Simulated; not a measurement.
# GaP (P6_3mc): spin-orbit coupling beyond the local functionals

Aim: the spin-orbit change of the gap of GaP (P6_3mc).

Program: the unnamed code. Level of theory: density functionals with and without spin-orbit coupling, plane waves, PAW. Results are calculated unless marked as measured.

### Step 1. The structure

It takes space group P6_3mc (No. 186, hexagonal). Conventional cell: a = 3.842 Å, b = 3.842 Å, c = 6.333 Å, α = 90.00°, β = 90.00°, γ = 120.00°. Nearest to Ga lie 4 P at 2.36 to 2.37 Å. Nearest to P lie 4 Ga at 2.36 to 2.37 Å. Farther neighbours are not listed.

The cell and positions are those that the Materials Project relaxed with its own functionals (PBE, PBE+U or r2SCAN), kept fixed. This is not the form that GaP usually takes at ambient conditions.

### Step 2. HSE06, 6×6×2 mesh

This step: DFT, HSE06, plane waves, PAW; PAW set soft_1.

input.yaml

```yaml
crystal:
  lattice:
    - [3.8417188846, 0.0, 0.0]
    - [-1.9208594423, 3.3270261483, 0.0]
    - [0.0, 0.0, 6.33293273]
  atoms:
    - { symbol: Ga, position: [0.66666667, 0.33333333, 0.50005449] }
    - { symbol: Ga, position: [0.33333333, 0.66666667, 5.449e-05] }
    - { symbol: P, position: [0.66666667, 0.33333333, 0.87394551] }
    - { symbol: P, position: [0.33333333, 0.66666667, 0.37394551] }
kpoints:
  mp_grid: { grid: [6, 6, 2] }
  band_path:
    path:
      - [0.0, 0.0, 0.0]
      - [0.5, 0.0, 0.0]
      - [0.33333333, 0.33333333, 0.0]
      - [0.0, 0.0, 0.5]
      - [0.5, 0.0, 0.5]
      - [0.33333333, 0.33333333, 0.5]
    npoints: 1
hamiltonian:
  xc: hse06
  pseudopotentials: { kind: paw, paw: { folder: soft_1 } }
scf:
  occupations: { method: fixed }
  n_extra_bands: 5
output:
  eigenvalues: true
```

Started as:

```
dft run input.yaml --threads 3 --pin off --max-ram 92160MiB --backend cuda --events-out ev --progress --plain --runs-dir out --devices 1 --max-vram 13GiB
```

Numbers of over 12 decimals in the logs are rounded to 6 here.

Log:

```text
scf.n_extra_bands = 5 over 18 filled bands (N_el = 36.0): the run solves 23 bands
GPUs: using 1 of 1 available (devices: 1).
Engine: dft, x86_64-unknown-linux-gnu
Pseudopotentials: kind: paw
Pseudopotential: Ga, paw, valence charge 13, recommended cutoff 420 eV (normal), soft_1/Ga.paw
Pseudopotential: P, paw, valence charge 5, recommended cutoff 420 eV (normal), soft_1/P.paw
Functional definition: HSE06
  parameter a = 0.25
  parameter omega = 0.11/bohr
  exchange = pbe_x - a*pbe_x_sr(omega) + a*exact_x_sr(omega)
  correlation = pbe_c
davidson cushion auto → on  (no smearing: the cushion is to keep the highest requested band from converging to the state above it; pin scf.eigensolver.cushion to override)
device memory: the entry about to start is reckoned to put 0.7 GiB on a device that reports 47.3 GiB free (of which the cap on the GPU budget leaves the run 13.0 GiB)
GPU FFT provider: cuFFT
GPU libraries: cuBLAS 13.8.2, cuFFT 12.4.0, cuSOLVER 12.3.4
Crystal: 4 atoms, lattice volume = 80.944 Å³
Basis set: ecut = 420 eV, 1581 PW (Γ)
Bands: 23, of which v1, the nominal top of the filled ones, is band 18 counted from 1 (17 counted from 0)
Symmetry: 12 space group operations
Space group: P63mc (ITA 186), of the structure as read, at distance tolerance 4.3e-5 Å
k-points: 14 of 72
Non-local potential: Ga, projectors of the file, l = 0: 2, l = 1: 2, l = 2: 3, l = 3: 1
Non-local potential: P, projectors of the file, l = 0: 2, l = 1: 2, l = 2: 1
PAW form: soft (Blöchl's): semilocal exchange-correlation on the pseudo side does not see the compensation charge
PAW frozen core: Ga, regenerated for the run's functional, and the local potential with it (the file was generated under x = pbe(κ = 0.804, μ = 0.219515), c = pbe(β = 0.066725))
PAW frozen core: P, regenerated for the run's functional, and the local potential with it (the file was generated under x = pbe(κ = 0.804, μ = 0.219515), c = pbe(β = 0.066725))
PAW one-centre angular grid: Ga, 590 points (default); XC on 64 Gauss nodes
PAW one-centre angular grid: P, 110 points (default); XC on 64 Gauss nodes
Initial density: superposition of atomic densities (chi_scale 0.1, normalization cell, long waves kept (reshape's long-wave potential 0.00 eV rms))
Initial wavefunctions: pseudopotential atomic-orbital guess
GPU buffer pool allocated for 32805 grid points (all kernels)
GPU transforms: local potential and band sums: pruned to the plane-wave sphere, on 25×25×45
Functional: x = pbe(κ = 0.804, μ = 0.219515), c = pbe(β = 0.066725), warm-up for x = pbe(κ = 0.804, μ = 0.219515) + 0.25 (exact − pbe) at short range (hse, ω = 0.207870 Å⁻¹), c = pbe(β = 0.066725); HSE06 as pw.x's `hse` composes it (authors' and Libxc's form: `xc: wpbeh`)
[...]
Frozen-core exchange: fock
SCF iter   1: F=—  HF=-9081.196133 eV  |F-HF|=—  |Δ(HF+E_count)|=         —  Δρ=5.66e-5  dr2=3.79e-6  ethr=9.27e-7  ⟨swp⟩=3.1  Hψ=798  notcnv=0
preconditioner: auto → none  [insulator: Δε(μ)=2.172 eV  Ē_g=16.860 eV  n_scr=22 (ndim 8)  ℏωp=24.8 eV  f_vac=0.022]
iter 2 solved again at ethr=3.00e-10 eV; its pass at ethr=1.01e-8 eV (dr2=1.08e-7 eV) is discarded
SCF iter   2: F=—  HF=-9081.196132 eV  |F-HF|=—  |Δ(HF+E_count)|=   5.09e-7  Δρ=1.30e-5  dr2=4.21e-7  ethr=3.00e-10  ⟨swp⟩=3.2  Hψ=1865  notcnv=0
SCF iter   3: F=—  HF=-9081.196134 eV  |F-HF|=—  |Δ(HF+E_count)|=   2.29e-6  Δρ=1.01e-5  dr2=1.39e-7  ethr=3.00e-10  ⟨swp⟩=5.2  Hψ=1262  notcnv=0  defer=1
SCF iter   4: F=-9081.196134 eV  HF=-9081.196134 eV  |F-HF|=1.20e-8  |Δ(HF+E_count)|=   4.81e-8  Δρ=3.18e-6  dr2=1.93e-8  ethr=3.00e-10  ⟨swp⟩=3.0  Hψ=886  notcnv=0
SCF 3 converged in 4 iterations: F = -9081.196134 eV  dr2 = 1.93e-8
hybrid outer 2: dexx = +2.215e-6 eV, tail = 9.81e-8 eV, Δε = 2.37e-3 eV (about 1.04e-4 eV left of the loop's levels)
device memory: the entry about to start is reckoned to put 0.4 GiB on a device that reports 51.6 GiB free (of which the cap on the GPU budget leaves the run 13.0 GiB)
NSCF: frozen V_eff on 6 k-points
hybrid SCF converged: 2 outer / 10 inner (+5 warm-up), last move |dexx| = 2.22e-6 eV, tail = 9.81e-8 eV
Stability not checked: this state was not tested for a lower state beside it, because the functional holds exact exchange (a hybrid, or Hartree-Fock), whose exchange loop this test does not read (fock_operator; see scf.lower_state_search)
Free energy (F): -9081.196134 eV
Frozen-core exchange: fock
Harris-Foulkes:  -9081.196134 eV  (|F-HF|=1.20e-8)
Internal energy: -9081.196134 eV  (E = F + TS)
E sigma→0 (E₀):  -9081.196134 eV
Fermi energy:    6.752550 eV
--- Per-component energies (eV) ---
  E_band       = -191.592211
  E_kinetic    = 359.860288
  E_local      = -3361.841640  (includes V_loc(G=0)·N_el)
  E_nonlocal   = -119.695781
  E_hartree    = 2043.522435
  E_xc         = -220.035216
  E_vxc        = -188.970661  (∫ρ·V_xc dr)
  E_exx        = -112.552919  (= α·E_x^exact, valence–valence)
  E_paw        = -5047.589711  (= ΣΔE_a)
  E_vpaw       = -742.878803  (= ΣTr[D̂ρ^β])
  E_aug_tail   = -0.000429  (compensation charges beyond the density's cutoff)
  E_ewald      = -2622.936358
  E_core_change = 0.073197  (= ΣΔE_core)
  E_smearing   = -0.000000  (= −TS)
  E_closure    = -0.000000  (closes the sum)
  Σ components = -9081.196134   (vs F -9081.196134, Δ=1.82e-12)
--- Band table (eV; the first three rows and the last of 14) ---
  k-point 0: bands = [... 14 lower, 5.3905, 6.5546, 6.7525, 6.7525, 8.9256, 9.5573, 11.2521, 11.2521, ... 1 higher]
  k-point 1: bands = [... 14 lower, 5.9856, 5.9856, 5.9856, 5.9856, 9.7604, 9.7604, 12.0619, 12.0619, ... 1 higher]
  k-point 2: bands = [... 14 lower, 4.7762, 4.8479, 6.1537, 6.3675, 9.7955, 10.5135, 11.6009, 11.9081, ... 1 higher]
  k-point 13: bands = [... 14 lower, 2.4383, 2.4383, 4.8535, 4.8535, 10.0383, 10.0383, 12.3802, 12.3802, ... 1 higher]
```

It took 14 s on 1 × NVIDIA H100 80GB HBM3 (shared by 6 runs) with 3 threads of AMD EPYC 7R13 (Zen 3), shared host; peak memory 1.2 GiB; 18 s of CPU time.

Numbers from this step:

* gap: 2.173 eV
* valence top at: Γ
* conduction bottom at: Γ
* least direct gap: 2.173 eV
* exact-exchange fraction: 0.25

The gap is direct, at Γ.

### Step 3. HSE06+SOC, 6×6×2 mesh

The many-body steps leave out spin-orbit coupling, so its effect is taken from a two-component run, with twice the bands.

This step: DFT, HSE06 with spin-orbit coupling, plane waves, PAW; PAW set soft_1.

input.yaml, as its differences from that of step 2:

```diff
@@ -23,7 +23,14 @@
   xc: hse06
-  pseudopotentials: { kind: paw, paw: { folder: soft_1 } }
+  pseudopotentials: { kind: paw_fr, paw: { folder: soft_1 } }
 scf:
   occupations: { method: fixed }
-  n_extra_bands: 5
+  n_extra_bands: 10
+magnetization:
+  noncollinear: true
+  spin_orbit: true
 output:
   eigenvalues: true
+  write_density: true
+  write_potential: true
+  elf: true
+  volumetric_format: npy
```

Log:

```text
[...]
GPUs: using 1 of 1 available (devices: 1).
[...]
non-collinear run that drives no moment, with spin-orbit: no starting moment large enough to seed its density (crystal.atoms[].spin), no starting occupations that ask for one, no magnetisation constraint and no magnetic field, so the semilocal B_xc is pinned to zero
[...]
GPU FFT provider: cuFFT
GPU libraries: cuBLAS 13.8.2, cuFFT 12.4.0, cuSOLVER 12.3.4
Crystal: 4 atoms, lattice volume = 80.944 Å³
Basis set: ecut = 420 eV, 1581 PW (Γ)
Bands: 46, of which v1, the nominal top of the filled ones, is band 36 counted from 1 (35 counted from 0)
Symmetry: 12 space group operations + 12 with time reversal
[...]
k-points: 14 of 72
Projection manifold: j_resolved (fully-relativistic pseudo-atomic orbitals)
[...]
GPU buffer pool allocated for 32805 grid points (all kernels)
[...]
SCF iter   1: F=—  HF=-9079.471326 eV  |F-HF|=—  |Δ(HF+E_count)|=         —  Δρ=4.56e-2  dr2=1.36e0  dr2_m=0.00e0 (ungated)  ethr=1.00e-1  |M|=0.00e0 ∫|m|=0.00e0 μB  |m|>n=0.0e0 m-floor=0.0e0 τ_xc=0.0e0  β_m=0.30  ⟨swp⟩=4.1  Hψ=2607  notcnv=0
[...]
SCF iter   5: F=-9079.235075 eV  HF=-9079.235050 eV  |F-HF|=2.50e-5  |Δ(HF+E_count)|=   7.01e-5  Δρ=5.31e-4  dr2=9.03e-5  dr2_m=0.00e0 (ungated)  ethr=5.23e-6  |M|=0.00e0 ∫|m|=0.00e0 μB  |m|>n=0.0e0 m-floor=0.0e0 τ_xc=0.0e0  ⟨swp⟩=3.1  Hψ=1854  notcnv=0
SCF 1 stopped early in 5 iterations: F = -9079.235075 eV  dr2 = 9.03e-5
[...]
GPU FFT provider: cuFFT
GPU libraries: cuBLAS 13.8.2, cuFFT 12.4.0, cuSOLVER 12.3.4
Projection manifold: j_resolved (fully-relativistic pseudo-atomic orbitals)
[...]
GPU buffer pool allocated for 32805 grid points (all kernels)
[...]
Frozen-core exchange: fock
SCF iter   1: F=—  HF=-9079.926413 eV  |F-HF|=—  |Δ(HF+E_count)|=         —  Δρ=1.46e-2  dr2=6.88e-2  dr2_m=0.00e0 (ungated)  ethr=2.51e-6  |M|=0.00e0 ∫|m|=0.00e0 μB  |m|>n=0.0e0 m-floor=0.0e0 τ_xc=0.0e0  β_m=0.30  ⟨swp⟩=7.4  Hψ=3767  notcnv=0
[...]
SCF iter   7: F=-9079.911872 eV  HF=-9079.911872 eV  |F-HF|=5.61e-8  |Δ(HF+E_count)|=   9.68e-6  Δρ=1.16e-5  dr2=9.00e-7  dr2_m=0.00e0 (ungated)  ethr=8.10e-9  |M|=0.00e0 ∫|m|=0.00e0 μB  |m|>n=0.0e0 m-floor=0.0e0 τ_xc=0.0e0  ⟨swp⟩=4.0  Hψ=2388  notcnv=0
SCF 2 stopped early in 7 iterations: F = -9079.911872 eV  dr2 = 9.00e-7
hybrid outer 1: dexx = +1.702e-2 eV, tail = 6.86e-5 eV
GPU FFT provider: cuFFT
GPU libraries: cuBLAS 13.8.2, cuFFT 12.4.0, cuSOLVER 12.3.4
Projection manifold: j_resolved (fully-relativistic pseudo-atomic orbitals)
GPU buffer pool allocated for 32805 grid points (all kernels)
[...]
Frozen-core exchange: fock
SCF iter   1: F=—  HF=-9079.911458 eV  |F-HF|=—  |Δ(HF+E_count)|=         —  Δρ=4.80e-5  dr2=2.29e-6  dr2_m=0.00e0 (ungated)  ethr=9.53e-7  |M|=0.00e0 ∫|m|=0.00e0 μB  |m|>n=0.0e0 m-floor=0.0e0 τ_xc=0.0e0  β_m=0.30  ⟨swp⟩=3.1  Hψ=1579  notcnv=0
[...]
SCF iter   3: F=-9079.911460 eV  HF=-9079.911460 eV  |F-HF|=1.90e-8  |Δ(HF+E_count)|=   2.72e-7  Δρ=1.12e-5  dr2=6.57e-8  dr2_m=0.00e0 (ungated)  ethr=1.19e-9  |M|=0.00e0 ∫|m|=0.00e0 μB  |m|>n=0.0e0 m-floor=0.0e0 τ_xc=0.0e0  ⟨swp⟩=3.1  Hψ=1856  notcnv=0
SCF 3 converged in 3 iterations: F = -9079.911460 eV  dr2 = 6.57e-8
[...]
the search or the solves at the SCF's close seem to have found levels that the self-consistency loop had missed (the run counts 2). By its estimate they hold under 1e-12 electrons; where the run keeps them, the occupations were computed again with them
[...]
NSCF: frozen V_eff on 6 k-points
[...]
Magnetization: |M| = 0.0000 μB,  M = (+0.0000, +0.0000, +0.0000) μB
Absolute magnetization: 0.0000 μB (∫|m|)
  site 0: m = (+0.0000, +0.0000, +0.0000) μB, |m| = 0.0000 μB  (R = 0.97 Å)
  site 1: m = (+0.0000, +0.0000, +0.0000) μB, |m| = 0.0000 μB  (R = 0.97 Å)
  site 2: m = (+0.0000, +0.0000, +0.0000) μB, |m| = 0.0000 μB  (R = 0.97 Å)
  site 3: m = (+0.0000, +0.0000, +0.0000) μB, |m| = 0.0000 μB  (R = 0.97 Å)
Free energy (F): -9079.911459 eV
Frozen-core exchange: fock
[...]
Internal energy: -9079.911459 eV  (E = F + TS)
E sigma→0 (E₀):  -9079.911459 eV
Fermi energy:    6.783578 eV
[...]
--- Band table (eV; the first three rows and the last of 14) ---
  k-point 0: bands = [... 32 lower, 6.7327, 6.7327, 6.7836, 6.7836, 8.9254, 8.9254, 9.5570, 9.5570, ... 6 higher]
  k-point 1: bands = [... 32 lower, 6.0214, 6.0214, 6.0214, 6.0214, 9.7596, 9.7596, 9.7596, 9.7596, ... 6 higher]
  k-point 2: bands = [... 32 lower, 6.1361, 6.1624, 6.3715, 6.3725, 9.7938, 9.7950, 10.5058, 10.5204, ... 6 higher]
  k-point 13: bands = [... 32 lower, 4.8447, 4.8447, 4.8614, 4.8614, 10.0311, 10.0311, 10.0451, 10.0451, ... 6 higher]
```

Run time: 47 s. Hardware: 1 × NVIDIA H100 80GB HBM3 (shared by 6 runs) with 3 threads; peak memory 1.8 GiB.

Numbers from this step:

| Quantity | Value |
| --- | --- |
| gap | 2.142 eV |
| valence top at | Γ |
| conduction bottom at | Γ |
| least direct gap | 2.142 eV |
| exact-exchange fraction | 0.25 |

The gap stands −0.03 eV against HSE06.

### Step 4. Together

Times are wall times on 1 × NVIDIA H100 80GB HBM3 (shared by 6 runs) with 3 threads of AMD EPYC 7R13 (Zen 3), shared host, good to a factor of about two.

```csv
level,gap (eV),with coupling (eV),change (eV),time,with coupling
HSE06,2.17,2.14,−0.03,14 s,47 s
```

### Step 5. Summary of results

| Item | Value |
| --- | --- |
| HSE06 | 2.17 eV |
| HSE06+SOC | 2.14 eV |

Spin-orbit coupling changes the gap by −0.03 eV and the least direct gap by −0.03 eV.

[Paths, hosts, dates, memory and timing lines, banners, echoed tables and standing remarks are left out of the program output.]

[Logs are printed without paths, hosts, clocks, repeated set-up lines and the standing remarks that a program may print on its own settings, such as how far it seeks lower states.]

[Runs of the session that timed out or met a known fault of the program may be left out.]

[Cells called generated may have been cut or substituted from an entry of the Crystallography Open Database or the Materials Project.]

[Hosts, paths, dates, database ids (printed as entryN), source tags and the programs' standing remarks are cut or masked in the printed files.]
